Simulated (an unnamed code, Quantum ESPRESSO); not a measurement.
The system is KMgH3, space group Pm-3m.

```
K Mg H
1.0
     3.91792    0.00000    0.00000
     0.00000    3.91792    0.00000
     0.00000    0.00000    3.91792
K Mg H
1 1 3
Direct
  0.00000 0.00000 0.00000
  0.50000 0.50000 0.50000
  0.00000 0.50000 0.50000
  0.50000 0.00000 0.50000
  0.50000 0.50000 0.00000
```

Method: DFT LDA, scalar-relativistic, plane waves, JTH PAW pseudopotentials (Quantum ESPRESSO 7.5). Settings: cutoff 50 Ry, 6×6×6 k-mesh, fixed occupations, response threshold 1.00e-18, field response on, q point (0, 0, 0).

Predict the Born charge (rows field, columns displacement), before the sum rule.

Neutrality makes the Born charges add up to zero, which they do to 0.01 e. The most electronegative element, H, alone carries negative charge. Symmetry leaves 3 kinds of site among the 5 atoms, and equivalent atoms share their principal values. Mean Born charge (rows field, columns displacement), before the sum rule: K1 0.95, Mg2 1.82, H3 -0.93 e.

Born charge (rows field, columns displacement), before the sum rule (e), principal values of the symmetric part by kind of site:

| atom | atoms with these values | low | middle | high | mean |
| --- | --- | --- | --- | --- | --- |
| K1 | 1 | 0.95 | 0.95 | 0.95 | 0.95 |
| Mg2 | 1 | 1.82 | 1.82 | 1.82 | 1.82 |
| H3 | 3 | -1.18 | -0.80 | -0.80 | -0.93 |

In full for H3:

```
-1.18  0.00  0.00
 0.00 -0.80  0.00
 0.00  0.00 -0.80
```

Wall times in the study that this comes from, which may hold more runs than are used here (LDA, KMgH3, 5 atoms, k-mesh 6×6×6, cutoff 50 Ry), all on 4 MPI ranks of Intel Xeon Platinum 8488C (Sapphire Rapids), shared host:

| program | run | wall time |
| --- | --- | --- |
| Quantum ESPRESSO's pw.x | SCF | 7.1 s |
| Quantum ESPRESSO's ph.x | phonons by linear response | 3.7 min |

Each time is that of one step. Some steps read the files of earlier runs, which need not all be listed here.

[Host names and launcher messages were left out of these logs when they were recorded.]

[Logs are printed without paths, hosts, clocks, repeated set-up lines and the standing remarks that a program may print on its own settings, such as how far it seeks lower states.]

[Hosts, paths, dates, database ids (printed as entryN), source tags and the programs' standing remarks are cut or masked in the printed files.]
